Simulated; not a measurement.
# MgO (Periclase, Fm-3m): from the cell to its phonons, part 3 of 3

Aim: the vibrations of MgO (Periclase, Fm-3m), their spectra, and whether the structure is stable.

DFT PBEsol, scalar-relativistic, plane waves, PAW.

So far. Step 3 (Tight relaxation): The forces vanish by symmetry and the pressure is -0.009 GPa, within the tolerances set. The cell now holds 9.35 Å³/atom. Step 4 (Zone-centre response): Before it was imposed, the acoustic sum rule was missed by 2.1e-4 eV/Å² and the charge sum rule by 7.6e-4 e. Small misses are needed for a sound result but don't prove that mesh and cutoff are converged. The lowest optical mode is real, 388 cm⁻¹. The relaxed cell has a = 4.214 Å (conventional setting).

The database entry behind the starting cell differs from later determinations by our own check (about 0.1 % long), so it need not match the best structure at ambient conditions.

## (5) Response at finite wavevector

Stability and thermal properties need the whole zone. Linear response on a 4×4×4 q mesh gives force constants as far as a supercell of that size would, and the tensors from the zone-centre run are typed in so that the long-range dipole term is interpolated apart.

File input.yaml:

```yaml
crystal:
  lattice:
    - [0.0, 2.1070782909, 2.1070782909]
    - [2.1070782909, 0.0, 2.1070782909]
    - [2.1070782909, 2.1070782909, 0.0]
  atoms:
    - { symbol: Mg, position: [0.0, 0.0, 0.0] }
    - { symbol: O, position: [0.5, 0.5, 0.5] }
kpoints:
  mp_grid: { grid: [8, 8, 8] }
hamiltonian:
  xc: pbesol
scf:
  occupations: { method: fixed }
output:
  eigenvalues: true
phonons:
  method: dfpt
  qmesh: [4, 4, 4]
  temperatures: { t_max: 1000, t_step: 50 }
  qpath:
    path:
      - [[0.0, 0.0, 0.0], [0.5, 0.0, 0.5], [0.625, 0.25, 0.625]]
      - [[0.375, 0.375, 0.75], [0.0, 0.0, 0.0], [0.5, 0.5, 0.5], [0.5, 0.25, 0.75], [0.5, 0.0, 0.5]]
    npoints: 10
  non_analytic_term:
    high_frequency_dielectric_tensor: [[3.246, 0.0, 0.0], [0.0, 3.246, 0.0], [0.0, 0.0, 3.246]]
    born_effective_charges:
      - { species: Mg, tensor: [[1.9801, 0.0, 0.0], [0.0, 1.9801, 0.0], [0.0, 0.0, 1.9801]] }
      - { species: O, tensor: [[-1.9801, 0.0, 0.0], [0.0, -1.9801, 0.0], [0.0, 0.0, -1.9801]] }
    source: "zone-centre run at this cell"
```

Run with:

```
$ dft run input.yaml --threads 4 --pin off --max-ram 7168MiB --backend cpu --events-out ev --progress --plain --runs-dir out
```

Numbers of over 12 decimals in the logs are rounded to 6 here.

What it wrote:

```text
[...]
Crystal: 2 atoms, lattice volume = 18.710 Å³
Basis set: ecut = 420 eV, 339 PW (Γ), exchange–correlation on 40×40×40 points (8 copies of the dense FFT grid, shifted against one another)
Bands: 12, of which v1, the nominal top of the filled ones, is band 8 counted from 1 (7 counted from 0)
Symmetry: 48 space group operations
k-points: 29 of 512
[...]
SCF iter   1: F=—  HF=-2475.880901 eV  |F-HF|=—  |Δ(HF+E_count)|=         —  Δρ=1.46e-2  dr2=3.16e-2  ethr=1.77e-3  ⟨swp⟩=4.7  Hψ=1817  notcnv=0  defer=51
[...]
SCF iter   8: F=-2475.871281 eV  HF=-2475.871281 eV  |F-HF|=4.55e-13  |Δ(HF+E_count)|=  6.37e-12  Δρ=4.69e-8  dr2=1.61e-13  ethr=1.00e-12  ⟨swp⟩=5.0  Hψ=1267  notcnv=0
SCF 1 converged in 8 iterations: F = -2475.871281 eV  dr2 = 1.61e-13
[...]
NSCF: frozen V_eff on 29 k-points
[...]
DFPT response loops at q = (0, 0, 0) (fractional): preconditioner auto → none (the input reference at scf.mixing.eps_inf says where Resta's filter doesn't serve); β = 0.50; Broyden in place of MSR1
[...]
SCF converged after 8 iterations
Free energy (F): -2475.871281 eV
[...]
Internal energy: -2475.871281 eV  (E = F + TS)
E sigma→0 (E₀):  -2475.871281 eV
Fermi energy:    7.995110 eV
[...]
--- Band table (eV; the first three rows and the last of 29) ---
  k-point 0: bands = [... 4 lower, -9.1918, 7.9951, 7.9951, 7.9951, 12.6147, 23.6615, 23.6615, 23.6615]
  k-point 1: bands = [... 4 lower, -9.0205, 7.0263, 7.8911, 7.8911, 13.5352, 21.9504, 24.0174, 24.0174]
  k-point 2: bands = [... 4 lower, -8.5759, 5.3069, 7.6526, 7.6526, 14.9713, 20.4090, 24.5097, 24.5097]
  k-point 28: bands = [... 4 lower, -7.5573, 5.0179, 5.0179, 6.2073, 19.4927, 19.4927, 20.0526, 23.3768]
--- Phonons (Γ-DFPT): 2 representative perturbations + reference (Σ response iterations 6) ---
  ASR residual: 2.391e-5 → 0.000e0 eV/Å²; symmetrization residual: 7.688e-7 eV/Å²
  ASR residual per site (eV/Å²): 9.66e-6 2.39e-5
  Γ frequencies (cm⁻¹): 0.00 0.00 0.00 387.54 387.54 387.54
--- Phonons (arbitrary-q DFPT): 8 irreducible q on the 4×4×4 mesh ---
  q = [0.0000, 0.0000, 0.0000] (star 1, of the zone-centre solve; hermiticity 2.89e-7, symmetrization 2.60e-12): -0.00 -0.00 -0.00 387.54 387.54 387.54
  q = [0.0000, 0.0000, 0.2500] (star 8, 2 solved perturbations on 288 of 512 k-point pairs; hermiticity 6.16e-8, symmetrization 2.17e-8): 179.36 179.36 320.09 378.46 378.46 660.15
[...]
q = [0.0000, 0.2500, 0.2500] (star 6, 4 solved perturbations in 528 linear systems a pass and spin channel, the states on 164 of 512 k-point pairs; hermiticity 1.47e-7, symmetrization 6.63e-8): 213.32 213.32 319.59 411.40 411.40 606.00
[...]
sum rule: each row above includes the acoustic sum rule's correction from the zone centre's row sums; it moved no ω² by more than (0.64 cm⁻¹)²
  mesh force constants: q→R imaginary residual 1.98e-18; ASR residual 2.391e-5 → 0.000e0 eV/Å²; symmetrization residual 5.329e-15 eV/Å²
  interpolated dispersion: 63 rows × 6 modes
  density of states and harmonic sums: on the 28×28×28 q-mesh, interpolated from the force constants of a 4×4×4 supercell (with the dipole–dipole term of supplied tensors)
  largest difference from the sums on the solved wave vectors: F 7.76e-3 eV, S 1.19e-5 and C_V 3.96e-6 eV/K
  zero-point energy: 0.144456 eV/cell   skipped modes (ω ≤ 0): 3   left out of the sums: 2.28e-5 of the cell's modes: C_V's classical limit lies that fraction below 3 k_B per atom; for a crystal, a wire or a layer, F and S can be off by more, and a phonons.interpolated_qmesh denser along its periods is the remedy for the sampling
```

Elapsed: 24 s, on 4 threads of Intel Xeon Platinum 8259CL at 2.50GHz (Skylake/Cascade Lake), shared host; peak memory 0.63 GiB; 87 s of CPU time.

This step gave:

- sum-rule residual before enforcement: 2.39e-5 eV/Å²
- lowest frequency on the path: 0 cm⁻¹
- highest frequency on the path or at a solved wavevector: 692.4 cm⁻¹
- mean frequency: 388.4 cm⁻¹
- Debye temperature (second moment): 751 K
- logarithmic mean frequency: 370.6 cm⁻¹
- lowest mode on the q mesh (acoustic modes at Γ apart): 179.4 cm⁻¹
- zero-point energy per atom: 72.23 meV
- heat capacity at 300 K: 18.68 J/(mol atoms K)
- vibrational entropy at 300 K: 14.09 J/(mol atoms K)

Frequencies (cm⁻¹) solved at each irreducible wavevector; negative means imaginary. Frequencies by wavevector, by row:

```
q in reciprocal lattice units  star  mode 1  mode 2  mode 3  mode 4  mode 5  mode 6
                        0 0 0     1       0       0       0   387.5   387.5   387.5
                     0 0 0.25     8   179.4   179.4   320.1   378.5   378.5   660.1
                     0 0 -0.5     4   271.3   271.3   353.2   353.2   537.4   555.9
                  0 0.25 0.25     6   213.3   213.3   319.6   411.4   411.4     606
                  0 0.25 -0.5    24   275.2   322.5     401   429.3   438.1   542.5
                 0 0.25 -0.25    12   261.2   314.2   362.6   404.8   448.3   573.9
                  0 -0.5 -0.5     3   284.4   284.4   414.9   436.6   436.6   534.5
              0.25 -0.5 -0.25     6   340.3   368.4   368.4   431.4   486.9   486.9
```

Interpolated from a 4×4×4 q mesh, with the LO-TO term (at Γ the limit along the path; where Γ stands inside the path, tables give the limit on arrival). Phonon branches along the path, in cm⁻¹:

```
    point  branch 1  branch 2  branch 3  branch 4  branch 5  branch 6
        Γ         0         0         0       388       388       692
  halfway       213       213       320       411       411       606
        X       284       284       415       436       436       534
  halfway       286       315       409       429       450       528
        U       290       379       391       406       479       510
jump to K       290       379       391       406       479       510
  halfway       210       252       345       364       422       625
        Γ         0         0         0       388       388       692
  halfway       179       179       320       378       378       660
        L       271       271       353       353       537       556
  halfway       289       322       383       429       472       532
        W       340       368       368       431       487       487
  halfway       312       315       404       435       450       522
        X       284       284       415       436       436       534
```

The phonon branches as a text plot (rows in cm⁻¹):

```
    678 |***                      **********
    649 |   *                    *          **
    620 |    ***                *             *
    591 |       *              *               **
    563 |        *           **                  ***
    534 |         *******   *                    *******      ***
    505 |                ***                    *   **  ** ***
    476 |                ** *                  *      * *****
    447 |           *****    ***                       *    *****
    418 |    ****************** **            *      ** ****  ***
    389 |****    *      ****   *  ***********       * ** * ***
    361 |       *        * *********         *********  ****
    332 |      *        *    ** *           *         ** *****
    303 |             ** ***   * *                  *****     **
    274 |    **   *******   ***            *    ******          *
    245 |       **             **             **
    216 |   *  *                ****         *
    188 |    **                           * *
    159 |                        ****      *
    130 |  **                     **     *
    101 |  *                        *     *
     72 | *                          *  **
     43 | *                          *  *
     14 |*                            **
         Γ           X  U|K            Γ         L        W     X
```

Tetrahedra on a 28×28×28 mesh, mean over bins of 10 cm-1. Interpolated from a 4×4×4 q mesh. The phonon density of states by wavenumber; read off at these points:

```
wavenumber (cm⁻¹)  phonon density of states (1/cm⁻¹/cell)
                5                                       0
               25                                  3.0e-5
               45                                  1.2e-4
               65                                  2.8e-4
               75                                  3.8e-4
               95                                  6.5e-4
              115                                  9.9e-4
              135                                 0.00146
              155                                 0.00206
              175                                 0.00287
              195                                 0.00395
              215                                 0.00546
              225                                 0.00644
              245                                 0.00929
              265                                  0.0152
              285                                  0.0255
              305                                  0.0145
              325                                  0.0105
              345                                 0.00837
              355                                  0.0110
              375                                  0.0246
              395                                  0.0323
              405                                  0.0383
              415                                   0.033
              435                                  0.0199
              455                                  0.0119
              475                                 0.00965
              485                                 0.00537
              505                                 0.00632
              525                                  0.0112
              535                                  0.0113
              545                                 0.00878
              565                                 0.00645
              585                                 0.00506
              605                                 0.00423
              625                                 0.00354
              635                                 0.00321
              655                                 0.00252
              675                                 0.00168
              695                                  6.0e-5
```

The partial phonon density of states has structure finer than the step of the table below, so its rows give means over 25 cm⁻¹, whole bins alone (the curve runs from -10 to 722 cm⁻¹). Peaks (cm⁻¹: height): Mg 284.6: 0.0217, 404.3: 0.0176; O 399.7: 0.0198, 528.6: 0.0106.

Phonopy on the run's constants, 21x21x21 mesh, Gaussian sigma 5.2 cm-1. Interpolated from a 4×4×4 q mesh. The partial phonon density of states by wavenumber; means over each step; values in 1/cm⁻¹/cell:

```
wavenumber (cm⁻¹)       Mg        O
               25   2.2e-5   1.3e-5
               50   9.2e-5   5.9e-5
               75   2.6e-4   1.6e-4
              100   4.6e-4   2.8e-4
              125   7.5e-4   4.4e-4
              150  0.00122   6.6e-4
              175  0.00194   9.4e-4
              200  0.00311  0.00129
              225  0.00495  0.00162
              250  0.00878  0.00199
              275   0.0181  0.00218
              300   0.0159  0.00166
              325  0.00961  0.00104
              350  0.00737  0.00420
              375  0.00737   0.0173
              400   0.0142   0.0193
              425   0.0107   0.0170
              450  0.00325  0.00977
              475  0.00248  0.00685
              500  0.00130  0.00425
              525   8.7e-4  0.00959
              550  0.00115  0.00723
              575  0.00153  0.00422
              600  0.00148  0.00294
              625  0.00131  0.00222
              650  0.00105  0.00166
              675   6.4e-4   9.7e-4
              700   7.0e-5   1.1e-4
```

Second derivatives of the energy by pair, one row for each kind of neighbour of each atom listed. Each entry sums the pair over the periodic images of the supercell that the q mesh stands for, and in a polar crystal it holds the long-range dipole part too. Force constants by pair, by row:

```
atom  neighbour  distance (Å)  third of the trace (eV/Å²)  along the pair's line (eV/Å²)
 Mg1     itself             0                       11.43                              –
 Mg1          O         2.107                      -1.384                         -1.409
 Mg1         Mg          2.98                     -0.1717                         -2.145
 Mg1          O          3.65                     -0.0293                         0.6002
 Mg1         Mg         4.214                     -0.2604                        -0.7897
 Mg1          O         4.712                      0.0699                         0.4162
 Mg1         Mg         5.161                     -0.0442                        -0.2881
 Mg1         Mg          5.96                     -0.0027                        -0.2937
 Mg1          O         6.321                      0.0737                         0.1403
  O2     itself             0                        11.6                              –
  O2         Mg         2.107                      -1.384                         -1.409
  O2          O          2.98                     -0.2963                         -1.745
  O2         Mg          3.65                     -0.0293                         0.6002
  O2          O         4.214                     -0.0131                        -0.3443
  O2         Mg         4.712                      0.0699                         0.4162
  O2          O         5.161                     -0.0484                        -0.2692
  O2          O          5.96                     -0.1306                        -0.4975
  O2         Mg         6.321                      0.0737                         0.1403
```

Harmonic thermodynamic functions per atom, from the density of states. Interpolated from a 4×4×4 q mesh. Thermodynamic functions, by row:

```
T (K)  F_vib (meV/atom)  S (J/mol-atom/K)  C_V (J/mol-atom/K)
    0             72.23                 0                   0
   50             72.21              0.13               0.467
  100             71.89               1.4               4.229
  200             67.51             7.462               13.71
  300             56.29             14.09               18.68
  400             38.63             19.83               21.09
  500             15.49             24.69               22.36
  600             -12.3             28.83                23.1
  700            -44.09             32.43               23.57
  800            -79.38              35.6               23.88
  900            -117.8             38.43                24.1
 1000            -158.9             40.98               24.25
```

Harmonic mean-square displacement, third of the trace. Interpolated from a 4×4×4 q mesh. Mean square displacements, by row:

```
T (K)  Mg1 U_eq (Å²)  O2 U_eq (Å²)
    0        0.00223       0.00264
  100         0.0024       0.00277
  300        0.00402       0.00405
  600        0.00726       0.00695
```

Symmetry leaves 8 wavevectors to solve. The lowest mode among them, the acoustic zeros apart, lies at q = (0, 0, 0.25) and is real, 179 cm⁻¹.

## (6) Outcome

| Item | Value |
| --- | --- |
| space group after relaxation (within 0.01 Å) | Fm-3m |
| volume per atom | 9.35 Å³ |
| gap on the k-mesh | 4.62 eV |
| highest optical mode at the zone centre (no LO-TO term) | 388 cm⁻¹ |
| top of the zone-centre spectrum with the field | 692 cm⁻¹ |
| lowest optical zone-centre mode | 388 cm⁻¹ |
| mean high-frequency dielectric constant | 3.25 |
| mean static dielectric constant | 10.4 |
| largest Born charge (third of the trace) | 1.98 e |
| lowest mode on the q mesh (acoustic modes at Γ apart) | 179 cm⁻¹ |
| highest frequency on the path or at a solved wavevector | 692 cm⁻¹ |
| zero-point energy per atom | 72.2 meV |
| heat capacity at 300 K | 18.7 J/(mol atoms K) |
| vibrational entropy at 300 K | 14.1 J/(mol atoms K) |
| Debye temperature (second moment) | 751 K |
| imaginary modes on the 4×4×4 q mesh | none |

In words: The structure is a minimum as far as tested: no mode is imaginary at the 8 irreducible wavevectors of the 4×4×4 mesh, and the softest away from the acoustic zeros lies at 179 cm⁻¹. Without the field, the optical modes at Γ form one degenerate level at 388 cm⁻¹. With the macroscopic field of the longitudinal modes the top of the zone-centre spectrum lies at 692 cm⁻¹, against 388 cm⁻¹ without it. Lattice motion raises the mean dielectric constant from 3.246 to 10.36. The strongest infrared line is at 388 cm⁻¹. These are harmonic frequencies at zero temperature: anharmonic shifts, linewidths and thermal expansion are left out.

Calculation against experiment:

| quantity | measured | PBEsol, PAW |
| --- | --- | --- |
| lattice constant a (Å) | 4.212 | 4.214 (+0.1 %) |
| band gap (least gap) (eV) | 7.83 | 4.62 (-3.21 eV) |
| ε∞ (mean of the tensor) | 2.95 | 3.25 (+10.0 %) |
| infrared mode, TO phonon at Gamma (T1u) (cm⁻¹) | 396.5 | 388 (-2.3 %) |

Measured values from pmc:4977526 (2016), arxiv:0908.1581 (2009) and arxiv:0704.2267 (2007).

How well it matches: The lattice constant a is off by +0.1 %: good agreement. The band gap is off by -3.21 eV: a clear miss. Local and semilocal functionals usually give gaps below the measured ones. Zero-point and thermal motion shift the measured gap. The ε∞ is off by +10.0 %: fair agreement. The infrared mode is off by -2.3 %: good agreement. The grades are ours: good and fair within 0.7 and 1.5 % for the lattice constant a, 7 and 18 % for the ε∞ and 3 and 7 % for the infrared mode. For lattice constants and infrared mode the calculation has a static lattice, without zero-point motion or thermal expansion (measured at up to 295 K).

[Logs are printed without paths, hosts, clocks, repeated set-up lines and the standing remarks that a program may print on its own settings, such as how far it seeks lower states.]

[Hosts, paths, dates, database ids (printed as entryN), source tags and the programs' standing remarks are cut or masked in the printed files.]
